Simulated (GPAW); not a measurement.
# Calculated records

```
! title: How WS2 (Tungstenite) absorbs and reflects light
! method: DFT, RPBE, plane-wave PAW (GPAW data sets), scalar-relativistic, RPA, optical limit (and 2 further levels or steps)
! program: GPAW 26.7.0
! settings of one run: response mesh 12×12×6, line width 0.1 eV, local field cutoff 30 eV, cutoff 450 eV, RPA kernel
! cost: 3 runs, 9.3 min in all on 1 thread of Arm Neoverse V1, shared host (the runs of this entry)
! notes: The database entry behind the starting cell differs from later determinations by our own check (an axis about 1.4 % long against later determinations). In this version of GPAW the matrix elements of the optical limit are incomplete, which can lower ε − 1 by up to a tenth where first-row anions or d states rule, and shift it by more in d metals. Excitons and phonon-assisted transitions are missing; RPBE gaps are as a rule too small, which pulls the onset down and ε∞ up. Distinct maxima of Im ε, read by a parabola through the highest points, lie at 2.50 eV (13), 3.00 eV (17), 4.65 eV (14) and 6.00 eV (9.0) for E ∥ x. Spin-orbit coupling is left out although heavy atoms are present.
! electronic dielectric constant ε∞, mean over x, y and z (by symmetry where fewer were run) (RPA): 9.85
! main peak of Im epsilon, first axis: 3.00 eV
CELL_PARAMETERS angstrom
3.18000 0.00000 0.00000
-1.59000 2.75396 0.00000
0.00000 0.00000 12.50000
ATOMIC_POSITIONS crystal
W 0.66667 0.33333 0.75000
W 0.33333 0.66667 0.25000
S 0.66667 0.33333 0.37500
S 0.33333 0.66667 0.87500
S 0.66667 0.33333 0.12500
S 0.33333 0.66667 0.62500
```

[Machine, clock and banner lines and Python warnings are left out of the logs.]

[Logs are printed without paths, hosts, clocks, repeated set-up lines and the standing remarks that a program may print on its own settings, such as how far it seeks lower states.]

[Hosts, paths, dates, database ids (printed as entryN), source tags and the programs' standing remarks are cut or masked in the printed files.]
